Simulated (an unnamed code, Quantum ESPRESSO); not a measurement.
# Polarisability and absorbance of two-dimensional MgBr2 (model structure)

A sheet has no bulk dielectric constant, so the results for MgBr2 (model structure) are given per area. The structure is a model built here, which may or may not match a known phase. The cell is first relaxed with the unnamed code.

Program: Quantum ESPRESSO 7.5. Level of theory: DFT, PBE, plane waves with norm-conserving potentials (PseudoDojo), scalar-relativistic, independent-particle optical response without local fields and without the non-local commutator. Results are calculated unless marked as measured.

## (1) The structure

The cell holds 3 atoms: 2 Br and 1 Mg. Cell: a = 3.893 Å, b = 3.893 Å, c = 29.846 Å, α = 90.0°, β = 90.0°, γ = 60.0°. All Mn replaced by Mg in a single layer of MnBr2. Vacuum lies along c. The height across the vacuum is the one that the program set for its solve, not the one typed.

Structure file:

```cif
data_structure
_symmetry_space_group_name_H-M 'P 1'
_symmetry_Int_Tables_number 1
_cell_length_a 3.8929
_cell_length_b 3.8929
_cell_length_c 29.8461
_cell_angle_alpha 90.000
_cell_angle_beta 90.000
_cell_angle_gamma 60.000
_cell_volume 391.71
loop_
_atom_site_label
_atom_site_type_symbol
_atom_site_fract_x
_atom_site_fract_y
_atom_site_fract_z
_atom_site_occupancy
Br1 Br 0.66667 0.66667 0.26780 1
Br2 Br 0.33333 0.33333 0.36909 1
Mg3 Mg 0.00000 0.00000 0.31845 1
```

## (2) Relaxation

The structure was built or cut out here, so it is relaxed before any spectrum is computed.

This step: DFT, PBE, plane-wave PAW, default files, scalar-relativistic, relaxation (unnamed code).

File input.yaml:

```yaml
crystal:
  lattice:
    - [3.8929017874, 2.9e-09, 0.0]
    - [1.9464508912, 3.3713518437, 0.0]
    - [0.0, 0.0, 19.00877751]
  atoms:
    - { symbol: Br, position: [0.6666666667, 0.6666666667, 0.42048234] }
    - { symbol: Br, position: [0.3333333333, 0.3333333333, 0.57951766] }
    - { symbol: Mg, position: [0.0, 0.0, 0.5] }
  periodic: [true, true, false]
kpoints:
  mp_grid: { grid: [7, 7, 1] }
scf:
  occupations: { method: fermi_dirac, width: 0.05 }
hamiltonian:
  xc: pbe
output:
  forces: true
  stress: true
relax:
  f_tol: 0.02
  max_steps: 50
  cell: {}
```

The run is started by

```
$ dft run input.yaml --threads 4 --pin off --max-ram 8192MiB --backend cpu --events-out ev --progress --plain --runs-dir out
```

Numbers of over 12 decimals in the logs are rounded to 6 here.

The log of the run:

```text
Warning: crystal.periodic: the lattice vector that does not repeat stood 0.000° off the slab's normal, 19.009 Å along it as the deck builds it. The run solves the slab on a vector along the normal, 29.846 Å long, with every atom where it was (on the deck's vector they left 15.99 Å outside them, and the widest stretch free of ions among them is 1.51 Å). A fractional position that the run reports is one of the run's ce [...]
crystal.periodic: the lattice vector that does not repeat stood 0.000° off the slab's normal, 19.009 Å along it as the deck builds it. The run solves the slab on a vector along the normal, 29.846 Å long, with every atom where it was (on the deck's vector they left 15.99 Å outside them, and the widest stretch free of ions among them is 1.51 Å). A fractional position that the run reports is one of the run's cell, which [...]
Engine: dft, aarch64-unknown-linux-gnu
Pseudopotentials: kind: paw
Pseudopotential: Br, paw, valence charge 7, recommended cutoff 420 eV (normal), Br.paw
Pseudopotential: Mg, paw, valence charge 10, recommended cutoff 420 eV (normal), Mg.paw
Functional definition: PBE
  parameter kappa = 0.804
  parameter beta = 0.066725
  exchange = pbe_x(kappa = kappa, mu = beta*pi^2/3)
  correlation = pbe_c(beta = beta)
Crystal: 3 atoms, lattice volume = 391.711 Å³
Basis set: ecut = 420 eV, 7791 PW (Γ), exchange–correlation on 54×54×400 points (8 copies of the dense FFT grid, shifted against one another)
Bands: 16, of which v1, the nominal top of the filled ones, is band 12 counted from 1 (11 counted from 0)
Symmetry: 12 space group operations
Space group: P-3m1 (ITA 164), of the structure as read, at distance tolerance 7.3e-5 Å
k-points: 8 of 49
Non-local potential: Br, projectors of the file, l = 0: 2, l = 1: 2, l = 2: 2
Non-local potential: Mg, projectors of the file, l = 0: 3, l = 1: 2, l = 2: 1
PAW form: soft (Blöchl's): semilocal exchange-correlation on the pseudo side does not see the compensation charge
PAW one-centre angular grid: Br, 110 points (default); XC on 64 Gauss nodes
PAW one-centre angular grid: Mg, 110 points (default); XC on 64 Gauss nodes
Initial density: superposition of atomic densities (neutral atoms: chi_scale 0, normalization atom), corrected by the library's trained network
Initial wavefunctions: pseudopotential atomic-orbital guess
Functional: x = pbe(κ = 0.804, μ = 0.219515), c = pbe(β = 0.066725)
SCF iter   1: F=—  HF=-7494.684468 eV  |F-HF|=—  |Δ(HF+E_count)|=         —  Δρ=3.11e-4  dr2=5.27e-4  ethr=1.77e-3  ⟨swp⟩=14.9  Hψ=1213  notcnv=0
preconditioner: auto → none  [insulator: Δε(μ)=4.730 eV  Ē_g=11.480 eV  σ=0.050 eV  W_gap=1.00  n_scr=16 (ndim 8)  ℏωp=7.5 eV  f_vac=0.766  D(μ)=0.00/eV (n_scr^D=0)  ε∞_Penn≈1.4]
SCF iter   2: F=—  HF=-7494.685839 eV  |F-HF|=—  |Δ(HF+E_count)|=   1.37e-3  Δρ=2.18e-4  dr2=5.00e-4  ethr=2.19e-6  ⟨swp⟩=4.4  Hψ=439  notcnv=0
SCF iter   3: F=—  HF=-7494.685772 eV  |F-HF|=—  |Δ(HF+E_count)|=   6.65e-5  Δρ=1.02e-4  dr2=3.16e-5  ethr=2.08e-6  ⟨swp⟩=2.0  Hψ=172  notcnv=0
SCF iter   4: F=—  HF=-7494.685831 eV  |F-HF|=—  |Δ(HF+E_count)|=   5.87e-5  Δρ=3.33e-5  dr2=5.82e-6  ethr=1.32e-7  ⟨swp⟩=3.2  Hψ=262  notcnv=0
SCF iter   5: F=—  HF=-7494.685835 eV  |F-HF|=—  |Δ(HF+E_count)|=   3.89e-6  Δρ=1.25e-5  dr2=3.61e-7  ethr=2.42e-8  ⟨swp⟩=2.2  Hψ=180  notcnv=0
SCF iter   6: F=-7494.685837 eV  HF=-7494.685837 eV  |F-HF|=5.01e-8  |Δ(HF+E_count)|=   1.69e-6  Δρ=3.12e-6  dr2=8.67e-8  ethr=4.17e-10  ⟨swp⟩=7.0  Hψ=591  notcnv=0
SCF 1 converged in 6 iterations: F = -7494.685837 eV  dr2 = 8.67e-8
  greatest PAW one-centre occupation: 1.000 electrons in one spin orbital (limit 2), on the Mg atom at site 2 (counted from 0), in its partial waves of l = 0
relax step   1: F+E_penalty+E_count = -7494.68583651 eV  Δ(F+E_penalty+E_count) = +0.000e0 eV  max|allowed force component| = 4.511e-2 eV/Å  Δτ_max = 0.0000 Å  P = -0.192 N/m  Ω = 391.711 Å³  fix = [c, alpha, beta]  reactions: c -0.000 N/m  (6 SCF iters, dr2 threshold 1.00e-7 eV, accepted)
Crystal: 3 atoms, lattice volume = 391.099 Å³
Basis set: ecut = 420 eV, 7767 PW (Γ), exchange–correlation on 54×54×400 points (8 copies of the dense FFT grid, shifted against one another)
Initial density: handed on by an earlier stage of this run
Initial wavefunctions: those handed on with the density
iter 1 solved again at ethr=1.85e-6 eV; its pass at ethr=3.10e-3 eV (dr2=4.44e-4 eV) is discarded
SCF iter   1: F=—  HF=-7494.686222 eV  |F-HF|=—  |Δ(HF+E_count)|=         —  Δρ=2.14e-4  dr2=4.87e-4  ethr=1.85e-6  ⟨swp⟩=3.8  Hψ=1034  notcnv=0
preconditioner: auto → none  [insulator: Δε(μ)=4.776 eV  Ē_g=11.515 eV  σ=0.050 eV  W_gap=1.00  n_scr=16 (ndim 8)  ℏωp=7.5 eV  f_vac=0.768  D(μ)=0.00/eV (n_scr^D=0)  ε∞_Penn≈1.4]
SCF iter   2: F=—  HF=-7494.686118 eV  |F-HF|=—  |Δ(HF+E_count)|=   1.04e-4  Δρ=1.04e-4  dr2=1.10e-4  ethr=1.85e-6  ⟨swp⟩=2.1  Hψ=182  notcnv=0
SCF iter   3: F=—  HF=-7494.686064 eV  |F-HF|=—  |Δ(HF+E_count)|=   5.35e-5  Δρ=5.09e-5  dr2=9.18e-6  ethr=4.57e-7  ⟨swp⟩=2.5  Hψ=189  notcnv=0
SCF iter   4: F=—  HF=-7494.686063 eV  |F-HF|=—  |Δ(HF+E_count)|=   1.21e-6  Δρ=1.02e-5  dr2=2.86e-7  ethr=3.83e-8  ⟨swp⟩=2.4  Hψ=201  notcnv=0
SCF iter   5: F=-7494.686063 eV  HF=-7494.686063 eV  |F-HF|=1.70e-8  |Δ(HF+E_count)|=   9.32e-8  Δρ=2.03e-6  dr2=2.76e-8  ethr=5.30e-10  ⟨swp⟩=7.0  Hψ=604  notcnv=0
SCF 2 converged in 5 iterations: F = -7494.686063 eV  dr2 = 2.76e-8
relax step   2: F+E_penalty+E_count = -7494.68606336 eV  Δ(F+E_penalty+E_count) = -2.269e-4 eV  max|allowed force component| = 3.949e-2 eV/Å  Δτ_max = 0.0139 Å  P = -0.016 N/m  Ω = 391.099 Å³  energy of the carried Pulay correction = +7.539e-6 eV  fix = [c, alpha, beta]  reactions: c -0.000 N/m  (5 SCF iters, dr2 threshold 1.27e-7 eV, accepted)
Crystal: 3 atoms, lattice volume = 390.542 Å³
Basis set: ecut = 420 eV, 7743 PW (Γ), exchange–correlation on 54×54×400 points (8 copies of the dense FFT grid, shifted against one another)
iter 1 solved again at ethr=3.53e-7 eV; its pass at ethr=3.10e-3 eV (dr2=8.47e-5 eV) is discarded
SCF iter   1: F=—  HF=-7494.686456 eV  |F-HF|=—  |Δ(HF+E_count)|=         —  Δρ=1.10e-4  dr2=9.86e-5  ethr=3.53e-7  ⟨swp⟩=4.4  Hψ=1061  notcnv=0
preconditioner: auto → none  [insulator: Δε(μ)=4.767 eV  Ē_g=11.504 eV  σ=0.050 eV  W_gap=1.00  n_scr=16 (ndim 8)  ℏωp=7.5 eV  f_vac=0.767  D(μ)=0.00/eV (n_scr^D=0)  ε∞_Penn≈1.4]
SCF iter   2: F=—  HF=-7494.686429 eV  |F-HF|=—  |Δ(HF+E_count)|=   2.71e-5  Δρ=5.01e-5  dr2=2.00e-5  ethr=3.53e-7  ⟨swp⟩=2.0  Hψ=173  notcnv=0
SCF iter   3: F=—  HF=-7494.686425 eV  |F-HF|=—  |Δ(HF+E_count)|=   4.74e-6  Δρ=2.55e-5  dr2=2.89e-6  ethr=8.33e-8  ⟨swp⟩=2.4  Hψ=177  notcnv=0
SCF iter   4: F=—  HF=-7494.686424 eV  |F-HF|=—  |Δ(HF+E_count)|=   4.07e-7  Δρ=8.76e-6  dr2=2.60e-7  ethr=1.20e-8  ⟨swp⟩=3.1  Hψ=223  notcnv=0
SCF iter   5: F=-7494.686424 eV  HF=-7494.686424 eV  |F-HF|=2.64e-11  |Δ(HF+E_count)|=   1.19e-8  Δρ=1.63e-6  dr2=9.51e-9  ethr=4.06e-10  ⟨swp⟩=6.9  Hψ=555  notcnv=0
SCF 3 converged in 5 iterations: F = -7494.686424 eV  dr2 = 9.51e-9
relax step   3: F+E_penalty+E_count = -7494.68642422 eV  Δ(F+E_penalty+E_count) = -3.609e-4 eV  max|allowed force component| = 1.985e-3 eV/Å  Δτ_max = 0.0076 Å  P = -0.050 N/m  Ω = 390.542 Å³  energy of the carried Pulay correction = +1.441e-5 eV  fix = [c, alpha, beta]  reactions: c -0.000 N/m  (5 SCF iters, dr2 threshold 9.75e-8 eV, accepted)
[...]
relax step   4: F+E_penalty+E_count = -7494.68647783 eV  Δ(F+E_penalty+E_count) = -5.361e-5 eV  max|allowed force component| = 2.026e-3 eV/Å  Δτ_max = 0.0017 Å  P = -0.026 N/m  Ω = 389.959 Å³  energy of the carried Pulay correction = +2.161e-5 eV  fix = [c, alpha, beta]  reactions: c -0.000 N/m  (5 SCF iters, dr2 threshold 3.74e-9 eV, accepted)
Initial wavefunctions: pseudopotential atomic-orbital guess (no wavefunctions were taken with the density)
iter 1 solved again at ethr=7.08e-6 eV; its pass at ethr=3.10e-3 eV (dr2=1.70e-3 eV) is discarded
SCF iter   1: F=—  HF=-7494.686463 eV  |F-HF|=—  |Δ(HF+E_count)|=         —  Δρ=2.57e-6  dr2=8.56e-9  ethr=7.08e-6  ⟨swp⟩=4.1  Hψ=1600  notcnv=0
eigensolver tolerance schedule: the retry pair's looser diagonalisation over-reported the residual by 198619.11 of it (diagonalisation noise at an unbounded share of the residual, at the tolerance the schedule requests for it); recorded, not acted on — ethr = c·dr2/N_el stays at c = 1.0e-1
preconditioner: auto → none  [insulator: Δε(μ)=4.765 eV  Ē_g=11.505 eV  σ=0.050 eV  W_gap=1.00  n_scr=16 (ndim 8)  ℏωp=7.5 eV  f_vac=0.767  D(μ)=0.00/eV (n_scr^D=0)  ε∞_Penn≈1.4]
SCF iter   2: F=—  HF=-7494.686451 eV  |F-HF|=—  |Δ(HF+E_count)|=   1.20e-5  Δρ=1.53e-6  dr2=5.18e-9  ethr=3.57e-11  ⟨swp⟩=7.1  Hψ=538  notcnv=0
SCF iter   3: F=—  HF=-7494.686451 eV  |F-HF|=—  |Δ(HF+E_count)|=  3.48e-10  Δρ=9.94e-7  dr2=1.15e-9  ethr=2.16e-11  ⟨swp⟩=2.4  Hψ=179  notcnv=0
SCF iter   4: F=—  HF=-7494.686451 eV  |F-HF|=—  |Δ(HF+E_count)|=  8.39e-10  Δρ=4.87e-7  dr2=3.89e-10  ethr=4.79e-12  ⟨swp⟩=2.4  Hψ=186  notcnv=0
SCF iter   5: F=—  HF=-7494.686451 eV  |F-HF|=—  |Δ(HF+E_count)|=  2.07e-10  Δρ=1.40e-7  dr2=2.62e-11  ethr=1.62e-12  ⟨swp⟩=2.4  Hψ=194  notcnv=0
SCF iter   6: F=-7494.686451 eV  HF=-7494.686451 eV  |F-HF|=1.27e-11  |Δ(HF+E_count)|=  3.27e-11  Δρ=2.95e-8  dr2=1.00e-12  ethr=1.00e-12  ⟨swp⟩=8.5  Hψ=717  notcnv=0
SCF 5 converged in 6 iterations: F = -7494.686451 eV  dr2 = 1.00e-12
relax step   5: F+E_penalty+E_count = -7494.68645096 eV  Δ(F+E_penalty+E_count) = +2.687e-5 eV  max|allowed force component| = 2.015e-3 eV/Å  Δτ_max = 0.0000 Å  P = -0.025 N/m  Ω = 389.959 Å³  fix = [c, alpha, beta]  reactions: c -0.000 N/m  stress off target by 2.55e-2 N/m on what of the cell is left free  SCF on the basis re-selected at this cell (its energy is not comparable with the rows above)  (6 SCF iters)
basis re-selected at this cell: Δ(F+E_penalty+E_count) = +2.687e-5 eV, ΔP = +0.000 N/m vs the last step (what re-selecting the basis moved, of the pressure what is left beyond the Pulay correction that the steps carried, after the strain that the cell walked since its last selection, with what the two solves' SCF thresholds leave and, on support functions, any second-order correction that the steps lacked; it is no m [...]
SCF converged after 6 iterations
Free energy (F): -7494.686451 eV
Harris-Foulkes:  -7494.686451 eV  (|F-HF|=1.27e-11)
Internal energy: -7494.686451 eV  (E = F + TS)
E sigma→0 (E₀):  -7494.686451 eV
Fermi energy:    -5.002847 eV
--- Per-component energies (eV) ---
  E_band       = -639.912180
  E_kinetic    = 343.233225
  E_local      = -26068.645528  (includes V_loc(G=0)·N_el)
  E_nonlocal   = 235.965959
  E_hartree    = 12573.532059
  E_xc         = -558.417833
  E_vxc        = -245.074961  (∫ρ·V_xc dr)
  E_paw        = -4786.294026  (= ΣΔE_a)
  E_vpaw       = -52.454981  (= ΣTr[D̂ρ^β])
  E_aug_tail   = -0.000007  (compensation charges beyond the density's cutoff)
  E_ewald      = 10765.939700
  E_smearing   = -0.000000  (= −TS)
  E_closure    = -0.000000  (closes the sum)
  Σ components = -7494.686451   (vs F -7494.686451, Δ=0.00e0)
--- Forces (eV/Å), atoms counted from 1 ---
  atom   1  Br     0.00000000     0.00000000     0.00201523
  atom   2  Br    -0.00000000    -0.00000000    -0.00201523
  atom   3  Mg    -0.00000000     0.00000000     0.00000000
  max |Σ_I F_I| component: 1.85e-17 eV/Å
--- 2D stress c σ (N/m, compression-positive) ---
       -0.025484       0.000000      -0.000000
        0.000000      -0.025484      -0.000000
       -0.000000      -0.000000      -0.000000
  P = ½ c Tr σ = -0.0255 N/m
--- Relaxed structure (4 steps of the walk, 4 accepted, 1 SCFs on fresh bases) ---
  F+E_penalty+E_count = -7494.68645096 eV   max|allowed force component| = 2.015e-3 eV/Å   (the final SCF, on the basis selected at the relaxed cell)
  cell:  # Å, volume = 389.9590 Å³
    - [3.884187, 2.8868983080043574e-9, 0]
    - [1.942093, 3.363804, 0]
    - [0, 0, 29.846134]
  atoms:
    - { symbol: Br, position: [0.666667, 0.666667, 0.267956] }
    - { symbol: Br, position: [0.333333, 0.333333, 0.368936] }
    - { symbol: Mg, position: [0, 0, 0.318446] }
```

Elapsed: 3.4 s, on 4 threads of Arm Neoverse V2, shared host; peak memory 0.54 GiB.

With the open boundary the program solves in a cell lengthened to 29.8 Å along the normal; volumes below are of that cell.

The steps of the relaxation:

```csv
step,energy less that of the first step (eV),largest force component (eV/Å),volume (Å³)
1,0.0000,0.0451,391.71
2,-0.0002,0.0395,391.10
3,-0.0006,0.0020,390.54
4,-0.0006,0.0020,389.96
5*,-0.0006,0.0020,389.96
```

Relaxation steps marked * repeat the geometry before them on a plane-wave basis chosen anew for their cell, so energy and pressure can jump there.

Forces are held to the 12 operations that the run works with; a distortion that breaks them can't arise in this run.

```csv
cell as run,before,after,change
a (Å),3.893,3.884,-0.2 %
b (Å),3.893,3.884,-0.2 %
```

Final coordinates:

```
Br Mg
1.0
     3.88419    0.00000    0.00000
     1.94209    3.36380    0.00000
     0.00000    0.00000   29.84613
Br Mg
2 1
Direct
  0.66667 0.66667 0.26796
  0.33333 0.33333 0.36894
  0.00000 0.00000 0.31845
```

The relaxation ends with a largest force component of 0.0020 eV/Å.

[end of part 1 of 3]

[Machine, clock, banner and «Message from routine» lines are left out of the logs.]

[Logs are printed without paths, hosts, clocks, repeated set-up lines and the standing remarks that a program may print on its own settings, such as how far it seeks lower states.]

[Hosts, paths, dates, database ids (printed as entryN), source tags and the programs' standing remarks are cut or masked in the printed files.]
